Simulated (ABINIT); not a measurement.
# AlAs (F-43m): G0W0 in ABINIT against the wavefunction cutoff in GW

Wanted: the cheapest wavefunction cutoff in GW that holds the gap of AlAs (F-43m).

Method: PBE and many-body steps on it, plane waves, in ABINIT 10.8.3.

## (1) The starting structure

It takes space group F-43m (No. 216, cubic). The conventional cell has a = 5.661 Å, b = 5.661 Å, c = 5.661 Å, α = 90.00°, β = 90.00°, γ = 90.00°. Nearest to Al lie 4 As at 2.45 Å. Nearest to As lie 4 Al at 2.45 Å. Farther neighbours are not listed.

The cell and positions come from the Crystallography Open Database and are kept as given unless a step says otherwise.

## (2) Screening, 4×4×4 mesh, 82 bands, screening to 163.3 eV

This step: ABINIT 10.8.3; RPA screening on PBE, plane waves, norm-conserving pseudopotentials.

The RPA dielectric matrix is built and inverted for each q.

Input file run.abi:

```
acell 3*1.0 Angstrom
rprim 
  -0.000000000000 2.830400000000 2.830400000000
  2.830400000000 0.000000000000 2.830400000000
  2.830400000000 2.830400000000 0.000000000000
ntypat 2
znucl 13 33
natom 2
typat 1 2
xred 
  0.000000000000 0.000000000000 0.000000000000
  0.250000000000 0.250000000000 0.250000000000
pp_dirpath "pseudos"
pseudos "Al.upf, As.upf"
ecut 38
ngkpt 4 4 4
nshiftk 1
shiftk 0 0 0
kptopt 1
chksymbreak 0
istwfk *1
occopt 1
irdwfk 1
optdriver 3
nband 82
ecuteps 6
inclvkb 2
awtr 1
symchi 1
ecutwfn 11.4
indata_prefix "in"
outdata_prefix "out"
tmpdata_prefix "tmp"
```

Started as:

```
$ OMP_NUM_THREADS=1 mpirun -n 8 abinit run.abi > log
```

Log:

```text
.Version 10.8.3 of ABINIT. v10.8.2 released Aug 2026.

 Symmetries : space group F-4 3 m (#216); Bravais cF (face-center cubic)
[... echo of the input left out ...]
== DATASET  1 ==================================================================
-   mpi_nproc: 8, omp_nthreads: 1 (-1 if OMP is not activated)

--- !DatasetInfo
iteration_state: {dtset: 1, }
dimensions: {natom: 2, nkpt: 8, mband: 82, nsppol: 1, nspinor: 1, nspden: 1, mpw: 588, }
cutoff_energies: {ecut:  11.4, pawecutdg:  -1.0, }
electrons: {nelect:   1.80000000E+01, charge:   0.00000000E+00, occopt:   1.00000000E+00, tsmear:   1.00000000E-02, }

 SCREENING: Calculation of the susceptibility and dielectric matrices

 Based on a program developped by R.W. Godby, V. Olevano, G. Onida, and L. Reining.
 Incorporated in ABINIT by V. Olevano, G.-M. Rignanese, and M. Torrent.
.Using double precision arithmetic ; gwpc =  8

[... cell and pseudopotentials left out ...]
--------------------------------------------------------------------------------

 ==== K-mesh for the wavefunctions ====
 Number of points in the irreducible wedge :     8
[... list of points left out ...]
 Together with 24 symmetry operations and time-reversal symmetry
 yields    64 points in the full Brillouin Zone.

 ==== Q-mesh for the screening function ====
 Number of points in the irreducible wedge :     8
[... list of points left out ...]
 Together with 24 symmetry operations and time-reversal symmetry
 yields    64 points in the full Brillouin Zone.

 setmesh: FFT mesh size selected  =    20x   20x   20
          total number of points  =         8000

 vcoul_init : cutoff-mode = AUXILIARY_FUNCTION
 q-points for optical limit:   1
     1)      0.000010    0.000020    0.000030

- screening: taking advantage of time-reversal symmetry
- Maximum band index for partially occupied states nbvw = 9
- Remaining bands to be divided among processors   nbcw = 73
- Number of bands treated by each node ~9

 Number of electrons calculated from density =   16.2197; Expected =   18.0000
 average of density, n =  0.053000
 r_s =    1.6515
 omega_plasma =   22.2071 [eV]

 calculating chi0 at frequencies [eV] :
  1    0.000000E+00    0.000000E+00
  2    0.000000E+00    2.220708E+01

--------------------------------------------------------------------------------
  q-point number  1        q = ( 0.000000, 0.000000, 0.000000) [r.l.u.]
--------------------------------------------------------------------------------
[... chi0 elements left out ...]
 For q-point:  0.000010 0.000020 0.000030
  dielectric constant =  14.3139
  dielectric constant without local fields =  16.0845

  Average fulfillment of the sum rule on Im[epsilon] for q-point    1 :     63.31  [%]
[... wings left out ...]
  q-point number  2        q = ( 0.250000, 0.000000, 0.000000) [r.l.u.]
--------------------------------------------------------------------------------
[... chi0 elements left out ...]
  Average fulfillment of the sum rule on Im[epsilon] for q-point    2 :    148.53  [%]

 [... 6 further q-points ...]
```

It took 2.7 s on 8 MPI ranks of AMD EPYC 9R45, shared host; peak memory 0.1 GiB; 20 s of CPU time.

Numbers from this step:

| Property | Result |
| --- | --- |
| ε∞ with local fields, on this mesh, along the program's q direction | 14.31 |
| the same without local fields | 16.08 |
| plasma frequency | 22.21 eV |
| plane waves in the screening matrix | 181 |

Local fields lower ε∞ by 11 %. On a Γ-centred mesh this coarse the value itself is usually too large, while a short band sum pulls it down.

## (3) 11.4 Ha

This step: G0W0 on PBE, plane waves, norm-conserving pseudopotentials.

run.abi, as its differences from that of step 2:

```diff
@@ -23,8 +23,17 @@
 irdwfk 1
-optdriver 3
+optdriver 4
 nband 82
+gwcalctyp 0
+ecutsigx 11.4
+symsigma 1
+nkptgw 2
+kptgw 
+  0.0000000000 0.0000000000 0.0000000000
+  0.5000000000 0.5000000000 0.0000000000
+bdgw 
+  7 13
+  8 11
 ecuteps 6
-inclvkb 2
-awtr 1
-symchi 1
+irdscr 1
+ppmodel 1
 ecutwfn 11.4
```

Log:

```text
.Version 10.8.3 of ABINIT. v10.8.2 released Aug 2026.

 Symmetries : space group F-4 3 m (#216); Bravais cF (face-center cubic)
[... echo of the input left out ...]
== DATASET  1 ==================================================================
-   mpi_nproc: 8, omp_nthreads: 1 (-1 if OMP is not activated)

--- !DatasetInfo
iteration_state: {dtset: 1, }
dimensions: {natom: 2, nkpt: 8, mband: 82, nsppol: 1, nspinor: 1, nspden: 1, mpw: 588, }
cutoff_energies: {ecut:  11.4, pawecutdg:  -1.0, }
electrons: {nelect:   1.80000000E+01, charge:   0.00000000E+00, occopt:   1.00000000E+00, tsmear:   1.00000000E-02, }

 SIGMA: Calculation of the GW corrections

 Based on a program developped by R.W. Godby, V. Olevano, G. Onida, and L. Reining.
 Incorporated in ABINIT by V. Olevano, G.-M. Rignanese, and M. Torrent.
.Using double precision arithmetic ; gwpc =  8

[... cell and pseudopotentials left out ...]
--------------------------------------------------------------------------------

 ==== K-mesh for the wavefunctions ====
 Number of points in the irreducible wedge :     8
[... list of points left out ...]
 Together with 24 symmetry operations and time-reversal symmetry
 yields    64 points in the full Brillouin Zone.

 ==== Q-mesh for screening function ====
 Number of points in the irreducible wedge :     8
[... list of points left out ...]
 Together with 24 symmetry operations and time-reversal symmetry
 yields    64 points in the full Brillouin Zone.

 vcoul_init : cutoff-mode = AUXILIARY_FUNCTION
 q-points for optical limit:   1
     1)      0.000010    0.000020    0.000030
 setmesh: FFT mesh size selected  =    24x   24x   24
          total number of points  =        13824

 Number of electrons calculated from density =   16.2197; Expected =   18.0000
 average of density, n =  0.053000
 r_s =    1.6515
 omega_plasma =   22.2071 [eV]

 === KS Band Gaps ===
  >>>> For spin  1
   Minimum direct gap =   2.0450 [eV], located at k-point      :   0.0000  0.0000  0.0000
   Fundamental gap    =   1.4364 [eV], Top of valence bands at :   0.0000  0.0000  0.0000
                                       Bottom of conduction at :   0.5000  0.5000  0.0000
 SIGMA fundamental parameters:
 PLASMON POLE MODEL  1
 number of plane-waves for SigmaX                  537
 number of plane-waves for SigmaC and W            181
 number of plane-waves for wavefunctions           537
 number of bands                                    82
 number of independent spin polarizations            1
 number of spinorial components                      1
 number of k-points in IBZ                           8
 number of q-points in IBZ                           8
 number of symmetry operations                      24
 number of k-points in BZ                           64
 number of q-points in BZ                           64
 number of frequencies for dSigma/dE                 9
 frequency step for dSigma/dE [eV]                0.25
 number of omega for Sigma on real axis              0
 max omega for Sigma on real axis  [eV]           0.00
 zcut for avoiding poles [eV]                     0.10

 EPSILON^-1 parameters (SCR file):
 dimension of the eps^-1 matrix on file            181
 dimension of the eps^-1 matrix used               181
 number of plane-waves for wavefunctions           537
 number of bands                                    82
 number of q-points in IBZ                           8
 number of frequencies                               2
 number of real frequencies                          1
 number of imag frequencies                          1

 matrix elements of self-energy operator (all in [eV])

 Perturbative Calculation

--- !SelfEnergy_ee
iteration_state: {dtset: 1, }
kpoint     : [   0.000,    0.000,    0.000, ]
spin       : 1
KS_gap     :    2.045
QP_gap     :    3.134
Delta_QP_KS:    1.089
data: !SigmaeeData |
     Band     E0 <VxcDFT>   SigX SigC(E0)      Z dSigC/dE  Sig(E)    E-E0       E
        7   3.572 -12.758 -15.273   1.594   0.786  -0.272 -13.482  -0.724   2.848
        8   3.572 -12.758 -15.273   1.594   0.786  -0.272 -13.482  -0.724   2.848
        9   3.572 -12.758 -15.273   1.594   0.786  -0.272 -13.482  -0.724   2.848
       10   5.617 -11.958  -7.676  -3.822   0.794  -0.260 -11.593   0.364   5.982
       11   7.866  -9.229  -4.668  -4.249   0.790  -0.266  -8.982   0.246   8.112
       12   7.866  -9.229  -4.668  -4.249   0.790  -0.266  -8.982   0.246   8.112
       13   7.866  -9.229  -4.668  -4.249   0.790  -0.266  -8.982   0.246   8.112

--- !SelfEnergy_ee
iteration_state: {dtset: 1, }
kpoint     : [   0.500,    0.500,    0.000, ]
spin       : 1
KS_gap     :    3.609
QP_gap     :    4.550
Delta_QP_KS:    0.941
data: !SigmaeeData |
     Band     E0 <VxcDFT>   SigX SigC(E0)      Z dSigC/dE  Sig(E)    E-E0       E
        8   1.400 -11.460 -14.620   2.113   0.775  -0.291 -12.271  -0.811   0.588
        9   1.400 -11.460 -14.620   2.113   0.775  -0.291 -12.271  -0.811   0.588
       10   5.009  -8.346  -4.487  -3.697   0.804  -0.244  -8.216   0.130   5.139
       11   5.873  -8.885  -4.914  -3.708   0.802  -0.247  -8.674   0.211   6.084

== END DATASET(S) ==============================================================
================================================================================

 -outvars: echo values of variables after computation  --------
           etotal      0.0000000000E+00
            nband          82
             nkpt           8
          spgroup         216
 [... the other variables as echoed above ...]

 Calculation completed.
```

Run time: 2.7 s. Hardware: 8 MPI ranks; peak memory 0.1 GiB; 20 s of CPU time.

This step gave:

| Item | Value |
| --- | --- |
| G0W0 gap on the points computed | 2.291 eV |
| starting gap on the mesh | 1.436 eV |
| k of the valence top | 0, 0, 0 |
| k of the conduction bottom | 0.5, 0.5, 0 |
| Z at the valence top | 0.786 |
| Z at the conduction bottom | 0.804 |
| least direct G0W0 gap on the computed points | 3.134 eV |

## (4) Screening, 4×4×4 mesh, 82 bands, screening to 163.3 eV

This step: RPA screening on PBE, plane waves, norm-conserving pseudopotentials.

run.abi, as its differences from that of step 3:

```diff
@@ -23,18 +23,9 @@
 irdwfk 1
-optdriver 4
+optdriver 3
 nband 82
-gwcalctyp 0
-ecutsigx 11.4
-symsigma 1
-nkptgw 2
-kptgw 
-  0.0000000000 0.0000000000 0.0000000000
-  0.5000000000 0.5000000000 0.0000000000
-bdgw 
-  7 13
-  8 11
 ecuteps 6
-irdscr 1
-ppmodel 1
-ecutwfn 11.4
+inclvkb 2
+awtr 1
+symchi 1
+ecutwfn 19
 indata_prefix "in"
```

Log:

```text
.Version 10.8.3 of ABINIT. v10.8.2 released Aug 2026.

 Symmetries : space group F-4 3 m (#216); Bravais cF (face-center cubic)
[... echo of the input left out ...]
== DATASET  1 ==================================================================
-   mpi_nproc: 8, omp_nthreads: 1 (-1 if OMP is not activated)

--- !DatasetInfo
iteration_state: {dtset: 1, }
dimensions: {natom: 2, nkpt: 8, mband: 82, nsppol: 1, nspinor: 1, nspden: 1, mpw: 1243, }
cutoff_energies: {ecut:  19.0, pawecutdg:  -1.0, }
electrons: {nelect:   1.80000000E+01, charge:   0.00000000E+00, occopt:   1.00000000E+00, tsmear:   1.00000000E-02, }

 SCREENING: Calculation of the susceptibility and dielectric matrices

 Based on a program developped by R.W. Godby, V. Olevano, G. Onida, and L. Reining.
 Incorporated in ABINIT by V. Olevano, G.-M. Rignanese, and M. Torrent.
.Using double precision arithmetic ; gwpc =  8

[... cell and pseudopotentials left out ...]
--------------------------------------------------------------------------------

 ==== K-mesh for the wavefunctions ====
 Number of points in the irreducible wedge :     8
[... list of points left out ...]
 Together with 24 symmetry operations and time-reversal symmetry
 yields    64 points in the full Brillouin Zone.

 ==== Q-mesh for the screening function ====
 Number of points in the irreducible wedge :     8
[... list of points left out ...]
 Together with 24 symmetry operations and time-reversal symmetry
 yields    64 points in the full Brillouin Zone.

 setmesh: FFT mesh size selected  =    24x   24x   24
          total number of points  =        13824

 vcoul_init : cutoff-mode = AUXILIARY_FUNCTION
 q-points for optical limit:   1
     1)      0.000010    0.000020    0.000030

- screening: taking advantage of time-reversal symmetry
- Maximum band index for partially occupied states nbvw = 9
- Remaining bands to be divided among processors   nbcw = 73
- Number of bands treated by each node ~9

 Number of electrons calculated from density =   17.7990; Expected =   18.0000
 average of density, n =  0.058160
 r_s =    1.6011
 omega_plasma =   23.2631 [eV]

 calculating chi0 at frequencies [eV] :
  1    0.000000E+00    0.000000E+00
  2    0.000000E+00    2.326313E+01

--------------------------------------------------------------------------------
  q-point number  1        q = ( 0.000000, 0.000000, 0.000000) [r.l.u.]
--------------------------------------------------------------------------------
[... chi0 elements left out ...]
 For q-point:  0.000010 0.000020 0.000030
  dielectric constant =  14.4262
  dielectric constant without local fields =  16.2183

  Average fulfillment of the sum rule on Im[epsilon] for q-point    1 :     55.99  [%]
[... wings left out ...]
  q-point number  2        q = ( 0.250000, 0.000000, 0.000000) [r.l.u.]
--------------------------------------------------------------------------------
[... chi0 elements left out ...]
  Average fulfillment of the sum rule on Im[epsilon] for q-point    2 :     67.56  [%]

 [... 6 further q-points ...]
```

Wall time 4 s (8 MPI ranks); peak memory 0.87 GiB; 31 s of CPU time.

Numbers from this step:

```yaml
eps_infinity_with_local_fields_on_this_mesh_along_the_program_s_q_direction: 14.43
the_same_without_local_fields: 16.22
plasma_frequency: 23.26 eV
plane_waves_in_the_screening_matrix: 181
```

## (5) 19 Ha

The self-energy is evaluated for the states that the input lists, and the levels follow from it, in one-shot runs by the linearised quasiparticle equation.

This step: G0W0 on PBE, plane waves, norm-conserving pseudopotentials.

run.abi, as its differences from that of step 4:

```diff
@@ -23,8 +23,17 @@
 irdwfk 1
-optdriver 3
+optdriver 4
 nband 82
+gwcalctyp 0
+ecutsigx 19
+symsigma 1
+nkptgw 2
+kptgw 
+  0.0000000000 0.0000000000 0.0000000000
+  0.5000000000 0.5000000000 0.0000000000
+bdgw 
+  7 13
+  8 11
 ecuteps 6
-inclvkb 2
-awtr 1
-symchi 1
+irdscr 1
+ppmodel 1
 ecutwfn 19
```

Log:

```text
.Version 10.8.3 of ABINIT. v10.8.2 released Aug 2026.

 Symmetries : space group F-4 3 m (#216); Bravais cF (face-center cubic)
[... echo of the input left out ...]
== DATASET  1 ==================================================================
-   mpi_nproc: 8, omp_nthreads: 1 (-1 if OMP is not activated)

--- !DatasetInfo
iteration_state: {dtset: 1, }
dimensions: {natom: 2, nkpt: 8, mband: 82, nsppol: 1, nspinor: 1, nspden: 1, mpw: 1243, }
cutoff_energies: {ecut:  19.0, pawecutdg:  -1.0, }
electrons: {nelect:   1.80000000E+01, charge:   0.00000000E+00, occopt:   1.00000000E+00, tsmear:   1.00000000E-02, }

 SIGMA: Calculation of the GW corrections

 Based on a program developped by R.W. Godby, V. Olevano, G. Onida, and L. Reining.
 Incorporated in ABINIT by V. Olevano, G.-M. Rignanese, and M. Torrent.
.Using double precision arithmetic ; gwpc =  8

[... cell and pseudopotentials left out ...]
--------------------------------------------------------------------------------

 ==== K-mesh for the wavefunctions ====
 Number of points in the irreducible wedge :     8
[... list of points left out ...]
 Together with 24 symmetry operations and time-reversal symmetry
 yields    64 points in the full Brillouin Zone.

 ==== Q-mesh for screening function ====
 Number of points in the irreducible wedge :     8
[... list of points left out ...]
 Together with 24 symmetry operations and time-reversal symmetry
 yields    64 points in the full Brillouin Zone.

 vcoul_init : cutoff-mode = AUXILIARY_FUNCTION
 q-points for optical limit:   1
     1)      0.000010    0.000020    0.000030
 setmesh: FFT mesh size selected  =    30x   30x   30
          total number of points  =        27000

 Number of electrons calculated from density =   17.7990; Expected =   18.0000
[...]
number of omega for Sigma on real axis              0
 max omega for Sigma on real axis  [eV]           0.00
 zcut for avoiding poles [eV]                     0.10

 EPSILON^-1 parameters (SCR file):
 dimension of the eps^-1 matrix on file            181
 dimension of the eps^-1 matrix used               181
 number of plane-waves for wavefunctions          1243
 number of bands                                    82
 number of q-points in IBZ                           8
 number of frequencies                               2
 number of real frequencies                          1
 number of imag frequencies                          1

 matrix elements of self-energy operator (all in [eV])

 Perturbative Calculation

--- !SelfEnergy_ee
iteration_state: {dtset: 1, }
kpoint     : [   0.000,    0.000,    0.000, ]
spin       : 1
KS_gap     :    2.045
QP_gap     :    3.082
Delta_QP_KS:    1.037
data: !SigmaeeData |
     Band     E0 <VxcDFT>   SigX SigC(E0)      Z dSigC/dE  Sig(E)    E-E0       E
        7   3.572 -12.505 -15.271   1.567   0.783  -0.276 -13.444  -0.939   2.633
        8   3.572 -12.505 -15.271   1.567   0.783  -0.276 -13.444  -0.939   2.633
        9   3.572 -12.505 -15.271   1.567   0.783  -0.276 -13.444  -0.939   2.633
[...]
--- !SelfEnergy_ee
iteration_state: {dtset: 1, }
kpoint     : [   0.500,    0.500,    0.000, ]
spin       : 1
KS_gap     :    3.609
QP_gap     :    4.630
Delta_QP_KS:    1.021
data: !SigmaeeData |
     Band     E0 <VxcDFT>   SigX SigC(E0)      Z dSigC/dE  Sig(E)    E-E0       E
[...]
10   5.009  -8.295  -4.548  -3.701   0.802  -0.247  -8.258   0.038   5.046
       11   5.873  -8.927  -5.014  -3.717   0.799  -0.252  -8.771   0.157   6.030

== END DATASET(S) ==============================================================
================================================================================

 -outvars: echo values of variables after computation  --------
           etotal      0.0000000000E+00
            nband          82
             nkpt           8
          spgroup         216
 [... the other variables as echoed above ...]

 Calculation completed.
```

Wall time 2.8 s (8 MPI ranks); peak memory 0.12 GiB.

This step gave:

```
G0W0 gap on the points computed              : 2.413 eV
starting gap on the mesh                     : 1.436 eV
k of the valence top                         : 0, 0, 0
k of the conduction bottom                   : 0.5, 0.5, 0
Z at the valence top                         : 0.783
Z at the conduction bottom                   : 0.802
least direct G0W0 gap on the computed points : 3.082 eV
```

The gap on the mesh goes from 1.44 eV to 2.41 eV, a correction of +0.98 eV.

(Continued in part 2 of 2.)

[Paths, hosts, dates, memory and timing lines, banners, echoed tables and standing remarks are left out of the program output.]

[Logs are printed without paths, hosts, clocks, repeated set-up lines and the standing remarks that a program may print on its own settings, such as how far it seeks lower states.]

[Runs of the session that timed out or met a known fault of the program may be left out.]

[Hosts, paths, dates, database ids (printed as entryN), source tags and the programs' standing remarks are cut or masked in the printed files.]

[G0W0 gaps are taken among the corrected bands and points alone; a level outside them can change the order at an edge.]

[Where the unnamed code stands beside ABINIT at settings called matched, ABINIT's density can come from a denser mesh and the files from another edition; pairs whose starting gaps differed by over 0.03 eV were left out, so agreement reads better than it is.]
